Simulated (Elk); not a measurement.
Planning a run of Elk 11.2.3 (patched build) on Na2S (Fm-3m). The input:

```
tasks
  0

xctype
  20

rgkmax
  8.5

gmaxvr
  18.0

lmaxapw
  10

lmaxo
  8

nxlo
  2

lorbcnd
  .true.

autolinengy
  .true.

tshift
  .false.

ngridk
  6 6 6

swidth
  0.0005

maxscl
  80

vkloff
  0.05 0.15 0.25

nempty
  10

sppath
  './'

avec
  -0.0000000000 6.1860184690 6.1860184690
  6.1860184690 -0.0000000000 6.1860184690
  6.1860184690 6.1860184690 -0.0000000000

atoms
  2
  'Na.in'
  2
  0.2500000000 0.2500000000 0.2500000000
  0.7500000000 0.7500000000 0.7500000000
  'S.in'
  1
  0.0000000000 0.0000000000 0.0000000000
```

The database entry behind the starting cell differs from later determinations by our own check (about 0.15 % long), so it need not match the best structure at ambient conditions.

```sh
OMP_NUM_THREADS=4 elk > log
```

Question: How long will it take on 4 threads of Arm Neoverse V1, shared host, and how much memory?

It took 3.1 min; on shared hardware allow 93 s to 6.2 min. Peak host memory was 0.39 GiB.

[Paths, hosts, dates, memory and timing lines, banners, echoed tables and standing remarks are left out of the program output.]

[Logs are printed without paths, hosts, clocks, repeated set-up lines and the standing remarks that a program may print on its own settings, such as how far it seeks lower states.]

[Runs of the session that timed out or met a known fault of the program may be left out.]

[Hosts, paths, dates, database ids (printed as entryN), source tags and the programs' standing remarks are cut or masked in the printed files.]
